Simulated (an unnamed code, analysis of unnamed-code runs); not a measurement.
# A hop of F in VInO4 (Cmcm), charge −1

How high is the barrier when F changes place in VInO4 (Cmcm)? The case: F_i hop between interstitial places, charge −1, in a cell of 48 host atoms with 1 F put in.

Calculated with the unnamed code; plane-wave PAW DFT, PBEsol; nudged elastic band between two relaxed defect structures at fixed charge in a uniform background.

### 1. Starting point

The cell holds 49 atoms: 8 V, 8 In, 32 O and 1 F. Its edges and angles: a = 10.825 Å, b = 8.776 Å, c = 10.294 Å, α = 68.6°, β = 49.0°, γ = 62.3°. It derives from VInO4 (space group Cmcm). Nearest the centre at fractional (0.018, 0.742, 0.758): F49 at 1.04 Å, O22 at 1.91 Å, O28 at 2.05 Å, O48 at 2.55 Å, O34 at 2.55 Å, O33 at 2.60 Å, O46 at 2.60 Å, In14 at 2.84 Å. The cell carries charge −1.

The cell's shortest repeat is 8.8 Å.

### 2. Relaxation of the start point, charge −1

The ends come first: from an unrelaxed start the top is counted from too high an energy, and the barrier comes out too low. Small random displacements break the symmetry of the ideal sites, so that the defect can distort if it gains by it. The charge of −1 is set by the electron count, and a uniform background keeps the cell neutral.

qm1.start/input.yaml reads:

```yaml
crystal:
  lattice:
    - [0.0, 8.54727281, 6.6422475]
    - [5.73624805, 0.0, 6.6422475]
    - [5.73624805, 8.54727281, 0.0]
  atoms:
    - { symbol: V, position: [0.30456279, 0.94543721, 0.05456279] }
    - { symbol: V, position: [0.30456279, 0.94543721, 0.55456279] }
    - { symbol: V, position: [0.80456279, 0.44543721, 0.05456279] }
    - { symbol: V, position: [0.80456279, 0.44543721, 0.55456279] }
    - { symbol: V, position: [0.19543721, 0.55456279, 0.44543721] }
    - { symbol: V, position: [0.19543721, 0.55456279, 0.94543721] }
    - { symbol: V, position: [0.69543721, 0.05456279, 0.44543721] }
    - { symbol: V, position: [0.69543721, 0.05456279, 0.94543721] }
    - { symbol: In, position: [0.25, 0.25, 0.25] }
    - { symbol: In, position: [0.25, 0.25, 0.75] }
    - { symbol: In, position: [0.75, 0.75, 0.25] }
    - { symbol: In, position: [0.75, 0.75, 0.75] }
    - { symbol: In, position: [0.0, 0.0, 0.0] }
    - { symbol: In, position: [0.0, 0.0, 0.5] }
    - { symbol: In, position: [0.5, 0.5, 0.0] }
    - { symbol: In, position: [0.5, 0.5, 0.5] }
    - { symbol: O, position: [0.14926904, 0.39654553, 0.10345447] }
    - { symbol: O, position: [0.14926904, 0.39654553, 0.60345447] }
    - { symbol: O, position: [0.64926904, 0.89654553, 0.10345447] }
    - { symbol: O, position: [0.64926904, 0.89654553, 0.60345447] }
    - { symbol: O, position: [0.14654553, 0.89926904, 0.10073096] }
    - { symbol: O, position: [0.14654553, 0.89926904, 0.60073096] }
    - { symbol: O, position: [0.64654553, 0.39926904, 0.10073096] }
    - { symbol: O, position: [0.64654553, 0.39926904, 0.60073096] }
    - { symbol: O, position: [0.35073096, 0.10345447, 0.39654553] }
    - { symbol: O, position: [0.35073096, 0.10345447, 0.89654553] }
    - { symbol: O, position: [0.85073096, 0.60345447, 0.39654553] }
    - { symbol: O, position: [0.85073096, 0.60345447, 0.89654553] }
    - { symbol: O, position: [0.35345447, 0.60073096, 0.39926904] }
    - { symbol: O, position: [0.35345447, 0.60073096, 0.89926904] }
    - { symbol: O, position: [0.85345447, 0.10073096, 0.39926904] }
    - { symbol: O, position: [0.85345447, 0.10073096, 0.89926904] }
    - { symbol: O, position: [0.00921676, 0.74078324, 0.01611997] }
    - { symbol: O, position: [0.00921676, 0.74078324, 0.51611997] }
    - { symbol: O, position: [0.50921676, 0.24078324, 0.01611997] }
    - { symbol: O, position: [0.50921676, 0.24078324, 0.51611997] }
    - { symbol: O, position: [0.49078324, 0.75921676, 0.48388003] }
    - { symbol: O, position: [0.49078324, 0.75921676, 0.98388003] }
    - { symbol: O, position: [0.99078324, 0.25921676, 0.48388003] }
    - { symbol: O, position: [0.99078324, 0.25921676, 0.98388003] }
    - { symbol: O, position: [0.23388003, 0.01611997, 0.24078324] }
    - { symbol: O, position: [0.23388003, 0.01611997, 0.74078324] }
    - { symbol: O, position: [0.73388003, 0.51611997, 0.24078324] }
    - { symbol: O, position: [0.73388003, 0.51611997, 0.74078324] }
    - { symbol: O, position: [0.26611997, 0.48388003, 0.25921676] }
    - { symbol: O, position: [0.26611997, 0.48388003, 0.75921676] }
    - { symbol: O, position: [0.76611997, 0.98388003, 0.25921676] }
    - { symbol: O, position: [0.76611997, 0.98388003, 0.75921676] }
    - { symbol: F, position: [0.108256, 0.651843, 0.666886] }
total_charge: -1
basis:
  ecutwfc: 420
  xc_grid: 2
hamiltonian:
  xc: pbesol
kpoints:
  mp_grid: { grid: [1, 1, 1] }
scf:
  occupations: { method: fixed }
  max_iter: 150
output:
  forces: true
relax:
  f_tol: 0.02
  max_steps: 70
  random_displacement: { amplitude: 0.03, seed: 9141 }
```

Started as:

```console
dft run input.yaml --threads 4 --pin off --max-ram 7536MiB --backend cpu --events-out ev --progress --plain --runs-dir out
```

Numbers of over 12 decimals in the logs are rounded to 6 here.

The log of the run:

```text
[... repeated set-up lines and file paths are left out, and long positions are rounded to six places ...]
The last accepted step is kept in <dir> (removed where the run ends without a failure and the disk answers)
Engine: dft, aarch64-unknown-linux-gnu
Pseudopotentials: kind: paw
Pseudopotential: V, paw, valence charge 13, recommended cutoff 420 eV (normal), V.paw
Pseudopotential: In, paw, valence charge 13, recommended cutoff 420 eV (normal), In.paw
Pseudopotential: O, paw, valence charge 6, recommended cutoff 420 eV (normal), O.paw
Pseudopotential: F, paw, valence charge 7, recommended cutoff 420 eV (normal), F.paw
Functional definition: PBEsol
  exchange = pbesol_x
  correlation = pbesol_c
Crystal: 49 atoms, lattice volume = 651.329 Å³
Basis set: ecut = 420 eV, 12709 PW (Γ), exchange–correlation on 150×120×144 points (8 copies of the dense FFT grid, shifted against one another)
Bands: 253, of which v1, the nominal top of the filled ones, is band 204 counted from 1 (203 counted from 0)
Symmetry: 1 space group operations
k-points: 1
Non-local potential: V, projectors of the file, l = 0: 3, l = 1: 2, l = 2: 3, l = 3: 1
Non-local potential: In, projectors of the file, l = 0: 2, l = 1: 2, l = 2: 2, l = 3: 2
Non-local potential: O, projectors of the file, l = 0: 2, l = 1: 2, l = 2: 1
Non-local potential: F, projectors of the file, l = 0: 2, l = 1: 2, l = 2: 1
PAW form: soft (Blöchl's): semilocal exchange-correlation on the pseudo side does not see the compensation charge
PAW frozen core: V, regenerated for the run's functional, and the local potential with it (the file was generated under x = pbe(κ = 0.804, μ = 0.219515), c = pbe(β = 0.066725))
PAW frozen core: In, regenerated for the run's functional, and the local potential with it (the file was generated under x = pbe(κ = 0.804, μ = 0.219515), c = pbe(β = 0.066725))
PAW frozen core: O, regenerated for the run's functional, and the local potential with it (the file was generated under x = pbe(κ = 0.804, μ = 0.219515), c = pbe(β = 0.066725))
PAW frozen core: F, regenerated for the run's functional, and the local potential with it (the file was generated under x = pbe(κ = 0.804, μ = 0.219515), c = pbe(β = 0.066725))
PAW one-centre angular grid: V, 590 points (default); XC on 64 Gauss nodes
PAW one-centre angular grid: In, 590 points (default); XC on 64 Gauss nodes
PAW one-centre angular grid: O, 110 points (default); XC on 64 Gauss nodes
PAW one-centre angular grid: F, 110 points (default); XC on 64 Gauss nodes
Initial density: superposition of atomic densities (neutral atoms scaled as one to the charged cell's electrons: chi_scale 0, normalization atom), corrected by the library's trained network
Initial wavefunctions: pseudopotential atomic-orbital guess
Functional: x = pbesol(κ = 0.804, μ = 0.123457), c = pbesol(β = 0.046)
SCF iter   1: F=—  HF=-86040.818488 eV  |F-HF|=—  |Δ(HF+E_count)|=         —  Δρ=1.98e-2  dr2=2.52e0  ethr=1.77e-3  ⟨swp⟩=5.0  Hψ=723  notcnv=0  defer=44
preconditioner: auto → Resta (q_TF=auto, 2.524 Å⁻¹)  ε∞=5.9  [insulator: Δε(μ)=2.002 eV  Ē_g=12.196 eV  n_scr=190 (ndim 8)  ℏωp=27.0 eV  f_vac=0.116  ε∞_Penn≈5.9]
SCF iter   2: F=—  HF=-86040.171906 eV  |F-HF|=—  |Δ(HF+E_count)|=   6.47e-1  Δρ=8.21e-3  dr2=3.41e-1  ethr=6.17e-4  ⟨swp⟩=2.0  Hψ=452  notcnv=0  defer=41
SCF iter   3: F=—  HF=-86040.111179 eV  |F-HF|=—  |Δ(HF+E_count)|=   6.07e-2  Δρ=4.42e-3  dr2=2.21e-1  ethr=8.35e-5  ⟨swp⟩=2.0  Hψ=452  notcnv=0  defer=43
SCF iter   4: F=—  HF=-86040.082694 eV  |F-HF|=—  |Δ(HF+E_count)|=   2.85e-2  Δρ=2.77e-3  dr2=6.40e-2  ethr=5.42e-5  ⟨swp⟩=3.0  Hψ=315  notcnv=0  defer=47
SCF iter   5: F=—  HF=-86040.074504 eV  |F-HF|=—  |Δ(HF+E_count)|=   8.19e-3  Δρ=1.43e-3  dr2=1.60e-2  ethr=1.57e-5  ⟨swp⟩=2.0  Hψ=452  notcnv=0  defer=47
SCF iter   6: F=—  HF=-86040.072281 eV  |F-HF|=—  |Δ(HF+E_count)|=   2.22e-3  Δρ=6.60e-4  dr2=3.57e-3  ethr=3.93e-6  ⟨swp⟩=2.0  Hψ=398  notcnv=0  defer=47
SCF iter   7: F=—  HF=-86040.072835 eV  |F-HF|=—  |Δ(HF+E_count)|=   5.54e-4  Δρ=4.24e-4  dr2=1.32e-3  ethr=8.75e-7  ⟨swp⟩=2.0  Hψ=386  notcnv=0  defer=47
SCF iter   8: F=—  HF=-86040.072859 eV  |F-HF|=—  |Δ(HF+E_count)|=   2.45e-5  Δρ=1.55e-4  dr2=2.01e-4  ethr=3.24e-7  ⟨swp⟩=2.0  Hψ=303  notcnv=0  defer=47
SCF iter   9: F=—  HF=-86040.072918 eV  |F-HF|=—  |Δ(HF+E_count)|=   5.88e-5  Δρ=7.86e-5  dr2=5.42e-5  ethr=4.93e-8  ⟨swp⟩=2.0  Hψ=311  notcnv=0  defer=47
SCF iter  10: F=—  HF=-86040.072942 eV  |F-HF|=—  |Δ(HF+E_count)|=   2.36e-5  Δρ=5.29e-5  dr2=2.23e-5  ethr=1.33e-8  ⟨swp⟩=2.0  Hψ=384  notcnv=0  defer=47
SCF iter  11: F=—  HF=-86040.072945 eV  |F-HF|=—  |Δ(HF+E_count)|=   3.43e-6  Δρ=4.15e-5  dr2=1.29e-5  ethr=2.45e-9  ⟨swp⟩=4.0  Hψ=728  notcnv=0
SCF iter  12: F=-86040.072946 eV  HF=-86040.072946 eV  |F-HF|=5.10e-7  |Δ(HF+E_count)|=   9.23e-7  Δρ=2.04e-5  dr2=3.18e-6  ethr=2.45e-9  ⟨swp⟩=3.0  Hψ=655  notcnv=0
SCF 1 converged in 12 iterations: F = -86040.072946 eV  dr2 = 3.18e-6
  greatest PAW one-centre occupation: 1.000 electrons in one spin orbital (limit 2), on the V atom at site 7 (counted from 0), in its partial waves of l = 0
relax step   1: F+E_penalty+E_count = -86040.07294561 eV  Δ(F+E_penalty+E_count) = +0.000e0 eV  max|allowed force component| = 3.035e0 eV/Å  Δτ_max = 0.0000 Å  (12 SCF iters, dr2 threshold 1.00e-5 eV, accepted)
[... the SCF cycles and remarks between the steps are left out from here to the last step ...]
relax step   2: F+E_penalty+E_count = -86041.49045024 eV  Δ(F+E_penalty+E_count) = -1.418e0 eV  max|allowed force component| = 2.067e0 eV/Å  Δτ_max = 0.1949 Å  (8 SCF iters, dr2 threshold 1.00e-4 eV, accepted)
relax step   3: F+E_penalty+E_count = -86042.09579342 eV  Δ(F+E_penalty+E_count) = -6.053e-1 eV  max|allowed force component| = 6.157e-1 eV/Å  Δτ_max = 0.1998 Å  (8 SCF iters, dr2 threshold 1.00e-4 eV, accepted)
relax step   4: F+E_penalty+E_count = -86042.16832827 eV  Δ(F+E_penalty+E_count) = -7.253e-2 eV  max|allowed force component| = 3.660e-1 eV/Å  Δτ_max = 0.0753 Å  (7 SCF iters, dr2 threshold 3.37e-5 eV, accepted)
relax step   5: F+E_penalty+E_count = -86042.19424572 eV  Δ(F+E_penalty+E_count) = -2.592e-2 eV  max|allowed force component| = 1.417e-1 eV/Å  Δτ_max = 0.0501 Å  (8 SCF iters, dr2 threshold 1.19e-5 eV, accepted)
relax step   6: F+E_penalty+E_count = -86042.20034179 eV  Δ(F+E_penalty+E_count) = -6.096e-3 eV  max|allowed force component| = 5.725e-2 eV/Å  Δτ_max = 0.0288 Å  (8 SCF iters, dr2 threshold 3.01e-6 eV, accepted)
relax step   7: F+E_penalty+E_count = -86042.20361511 eV  Δ(F+E_penalty+E_count) = -3.273e-3 eV  max|allowed force component| = 4.000e-2 eV/Å  Δτ_max = 0.0468 Å  (9 SCF iters, dr2 threshold 4.91e-7 eV, accepted)
relax step   8: F+E_penalty+E_count = -86042.20526903 eV  Δ(F+E_penalty+E_count) = -1.654e-3 eV  max|allowed force component| = 5.967e-2 eV/Å  Δτ_max = 0.0331 Å  (9 SCF iters, accepted)
relax step   9: F+E_penalty+E_count = -86042.20616866 eV  Δ(F+E_penalty+E_count) = -8.996e-4 eV  max|allowed force component| = 4.891e-2 eV/Å  Δτ_max = 0.0265 Å  (7 SCF iters, dr2 threshold 1.74e-6 eV, accepted)
relax step  10: F+E_penalty+E_count = -86042.20734015 eV  Δ(F+E_penalty+E_count) = -1.171e-3 eV  max|allowed force component| = 3.566e-2 eV/Å  Δτ_max = 0.0392 Å  (8 SCF iters, dr2 threshold 1.61e-6 eV, accepted)
relax step  11: F+E_penalty+E_count = -86042.20823757 eV  Δ(F+E_penalty+E_count) = -8.974e-4 eV  max|allowed force component| = 2.215e-2 eV/Å  Δτ_max = 0.0526 Å  (9 SCF iters, dr2 threshold 6.76e-7 eV, accepted)
relax step  12: F+E_penalty+E_count = -86042.20866755 eV  Δ(F+E_penalty+E_count) = -4.300e-4 eV  max|allowed force component| = 1.924e-2 eV/Å  Δτ_max = 0.0270 Å  (9 SCF iters, accepted)
relax step  13: F+E_penalty+E_count = -86042.20881741 eV  Δ(F+E_penalty+E_count) = -1.499e-4 eV  max|allowed force component| = 1.187e-2 eV/Å  Δτ_max = 0.0070 Å  (8 SCF iters, accepted)
relax step  14: F+E_penalty+E_count = -86042.20886601 eV  Δ(F+E_penalty+E_count) = -4.860e-5 eV  max|allowed force component| = 5.352e-3 eV/Å  Δτ_max = 0.0018 Å  (7 SCF iters, accepted)
relax step  15: F+E_penalty+E_count = -86042.20888369 eV  Δ(F+E_penalty+E_count) = -1.768e-5 eV  max|allowed force component| = 3.288e-3 eV/Å  Δτ_max = 0.0029 Å  (7 SCF iters, accepted)
relax step  16: F+E_penalty+E_count = -86042.20890653 eV  Δ(F+E_penalty+E_count) = -2.285e-5 eV  max|allowed force component| = 4.154e-3 eV/Å  Δτ_max = 0.0039 Å  (7 SCF iters, accepted)
relax step  17: F+E_penalty+E_count = -86042.20896528 eV  Δ(F+E_penalty+E_count) = -5.874e-5 eV  max|allowed force component| = 8.684e-3 eV/Å  Δτ_max = 0.0111 Å  (9 SCF iters, accepted)
relax step  18: F+E_penalty+E_count = -86042.20918639 eV  Δ(F+E_penalty+E_count) = -2.211e-4 eV  max|allowed force component| = 2.556e-2 eV/Å  Δτ_max = 0.0420 Å  (10 SCF iters, accepted)
relax step  19: F+E_penalty+E_count = -86042.20900918 eV  Δ(F+E_penalty+E_count) = +1.772e-4 eV  max|allowed force component| = 5.315e-2 eV/Å  Δτ_max = 0.0715 Å  (10 SCF iters, dr2 threshold 6.53e-7 eV, rejected (line search))
relax step  20: F+E_penalty+E_count = -86042.21011356 eV  Δ(F+E_penalty+E_count) = -9.272e-4 eV  max|allowed force component| = 4.151e-2 eV/Å  Δτ_max = 0.0358 Å  (10 SCF iters, accepted)
relax step  21: F+E_penalty+E_count = -86042.21125932 eV  Δ(F+E_penalty+E_count) = -1.146e-3 eV  max|allowed force component| = 6.083e-2 eV/Å  Δτ_max = 0.0975 Å  (9 SCF iters, dr2 threshold 1.72e-6 eV, accepted)
relax step  22: F+E_penalty+E_count = -86042.21293180 eV  Δ(F+E_penalty+E_count) = -1.672e-3 eV  max|allowed force component| = 1.883e-2 eV/Å  Δτ_max = 0.0489 Å  (8 SCF iters, dr2 threshold 3.70e-6 eV, accepted)
iter 1 solved again at ethr=4.36e-10 eV; its pass at ethr=3.10e-3 eV (dr2=1.78e-6 eV) is discarded
SCF iter   1: F=—  HF=-86042.212922 eV  |F-HF|=—  |Δ(HF+E_count)|=         —  Δρ=1.61e-5  dr2=1.78e-6  ethr=4.36e-10  ⟨swp⟩=1.0  Hψ=552  notcnv=0  defer=41
SCF iter   2: F=—  HF=-86042.212932 eV  |F-HF|=—  |Δ(HF+E_count)|=   1.07e-5  Δρ=1.04e-5  dr2=8.78e-7  ethr=4.36e-10  ⟨swp⟩=2.0  Hψ=380  notcnv=0  defer=41
SCF iter   3: F=—  HF=-86042.212933 eV  |F-HF|=—  |Δ(HF+E_count)|=   8.17e-8  Δρ=7.05e-6  dr2=4.78e-7  ethr=2.15e-10  ⟨swp⟩=2.0  Hψ=311  notcnv=0  defer=41
SCF iter   4: F=—  HF=-86042.212933 eV  |F-HF|=—  |Δ(HF+E_count)|=   1.53e-7  Δρ=6.84e-6  dr2=3.75e-7  ethr=1.17e-10  ⟨swp⟩=2.0  Hψ=406  notcnv=0  defer=41
SCF iter   5: F=-86042.212933 eV  HF=-86042.212933 eV  |F-HF|=2.27e-9  |Δ(HF+E_count)|=   1.38e-8  Δρ=1.55e-6  dr2=1.55e-8  ethr=2.45e-11  ⟨swp⟩=2.0  Hψ=745  notcnv=0
SCF 23 converged in 5 iterations: F = -86042.212933 eV  dr2 = 1.55e-8
relax step  23: F+E_penalty+E_count = -86042.21293270 eV  Δ(F+E_penalty+E_count) = -9.001e-7 eV  max|allowed force component| = 1.894e-2 eV/Å  Δτ_max = 0.0000 Å  (5 SCF iters, accepted)
SCF converged after 5 iterations
Free energy (F): -86042.212933 eV
Harris-Foulkes:  -86042.212933 eV  (|F-HF|=2.27e-9)
Internal energy: -86042.212933 eV  (E = F + TS)
E sigma→0 (E₀):  -86042.212933 eV
Fermi energy:    5.806230 eV
--- Per-component energies (eV) ---
  E_band       = -3091.791468
  E_kinetic    = 10440.635260
  E_local      = -35298.327155  (includes V_loc(G=0)·N_el)
  E_nonlocal   = 4214.238082
  E_hartree    = 13992.007778
  E_xc         = -5127.458737
  E_vxc        = -5179.094409  (∫ρ·V_xc dr)
  E_paw        = -46462.634132  (= ΣΔE_a)
  E_vpaw       = -5253.337608  (= ΣTr[D̂ρ^β])
  E_aug_tail   = 0.081468  (compensation charges beyond the density's cutoff)
  E_ewald      = -27805.011806
  E_core_change = 4.256309  (= ΣΔE_core)
  E_smearing   = -0.000000  (= −TS)
  E_closure    = 0.000000  (closes the sum)
  E_deformation_potential = -14.642562  (in the stress; not in F)
  Σ components = -86042.212933   (vs F -86042.212933, Δ=0.00e0)
--- Forces (eV/Å), atoms counted from 1 ---
  atom   1  V      0.00615010    -0.01002000     0.00337441
  atom   2  V      0.00494832     0.00721959    -0.00308145
  [... 5 atoms left out ...]
  atom   8  V      0.00362769    -0.00235059    -0.00136011
  [... 3 atoms left out ...]
  atom  12  In     0.01136491     0.00281080     0.00454597
  [... 1 atom left out ...]
  atom  14  In     0.00313364     0.01059245    -0.01396503
  [... 7 atoms left out ...]
  atom  22  O      0.01383869     0.00492364     0.01540441
  [... 5 atoms left out ...]
  atom  28  O      0.00913152     0.00026065    -0.00747806
  [... 4 atoms left out ...]
  atom  33  O     -0.00733312     0.00840722    -0.00139119
  atom  34  O     -0.00412377     0.01766687     0.00122530
  [... 11 atoms left out ...]
  atom  46  O     -0.00604587    -0.00195000     0.00124351
  [... 1 atom left out ...]
  atom  48  O     -0.00660570    -0.00019051     0.00087206
  atom  49  F      0.00357659    -0.01203527    -0.00385746
  max |Σ_I F_I| component: 7.27e-5 eV/Å
--- Relaxed structure (23 steps of the walk, 22 accepted, 0 SCFs on fresh bases) ---
  F+E_penalty+E_count = -86042.21293270 eV   max|allowed force component| = 1.894e-2 eV/Å
  atoms:
    - { symbol: V, position: [0.310953, 0.949605, 0.046367] }
    - { symbol: V, position: [0.311108, 0.950368, 0.549364] }
    [... 5 atoms left out ...]
    - { symbol: V, position: [0.699824, 0.054364, 0.940717] }
    [... 3 atoms left out ...]
    - { symbol: In, position: [0.776582, 0.742526, 0.734190] }
    [... 1 atom left out ...]
    - { symbol: In, position: [0.006918, -0.006661, 0.487029] }
    [... 7 atoms left out ...]
    - { symbol: O, position: [0.153286, 0.919222, 0.583553] }
    [... 5 atoms left out ...]
    - { symbol: O, position: [0.799752, 0.600917, 0.939054] }
    [... 4 atoms left out ...]
    - { symbol: O, position: [0.010636, 0.737902, 0.018612] }
    - { symbol: O, position: [0.009597, 0.754814, 0.462041] }
    [... 11 atoms left out ...]
    - { symbol: O, position: [0.269758, 0.477711, 0.765531] }
    [... 1 atom left out ...]
    - { symbol: O, position: [0.772629, 0.984385, 0.752917] }
    - { symbol: F, position: [0.045873, 0.670219, 0.679858] }
```

Wall time 74 s (4 threads of Arm Neoverse V2, shared host); peak memory 0.88 GiB.

The steps of the relaxation (22 of 23):

```tsv
step	energy less that of the first step (eV)	largest force component (eV/Å)
1	0.0000	3.0345
2	-1.4175	2.0666
3	-2.0228	0.6157
4	-2.0954	0.3660
5	-2.1213	0.1417
6	-2.1274	0.0573
7	-2.1307	0.0400
8	-2.1323	0.0597
9	-2.1332	0.0489
10	-2.1344	0.0357
11	-2.1353	0.0222
13	-2.1359	0.0119
14	-2.1359	0.0054
15	-2.1359	0.0033
16	-2.1360	0.0042
17	-2.1360	0.0087
18	-2.1362	0.0256
19	-2.1361	0.0532
20	-2.1372	0.0415
21	-2.1383	0.0608
22	-2.1400	0.0188
23	-2.1400	0.0189
```

Relaxation step 19 was tried and not accepted.

The atoms that moved most (Å, from the sites as typed, ahead of the random displacement, the mean shift of all atoms taken out):

```tsv
atom	dx	dy	dz	length
F49	0.177	-0.419	-0.289	0.539
O34	-0.232	-0.456	0.100	0.521
O28	0.227	-0.069	-0.352	0.424
O23	0.003	0.118	-0.238	0.266
In12	-0.136	0.095	0.131	0.211
V3	0.052	0.060	-0.192	0.207
O22	0.013	-0.086	0.181	0.201
O18	-0.135	-0.061	-0.057	0.159
```

Neighbours of F49 at the end:

```tsv
atom	distance (Å)
V5	2.010
O34	2.325
O28	2.364
In12	2.370
O18	2.455
O22	2.526
O29	2.577
O46	2.724
```

Read from the output:

```
free energy                                                                                       : -86042.2129 eV
r.m.s. move of the farther half of the atoms                                                      : 0.08506 Å
largest move from the ideal geometry of this structure, a common shift of the far atoms taken out : 0.5645 Å
```

The relaxation gained 2.140 eV and ended with a largest force component of 0.019 eV/Å.

[end of part 1 of 3]

[Logs are printed without paths, hosts, clocks, repeated set-up lines and the standing remarks that a program may print on its own settings, such as how far it seeks lower states.]

[Hosts, paths, dates, database ids (printed as entryN), source tags and the programs' standing remarks are cut or masked in the printed files.]
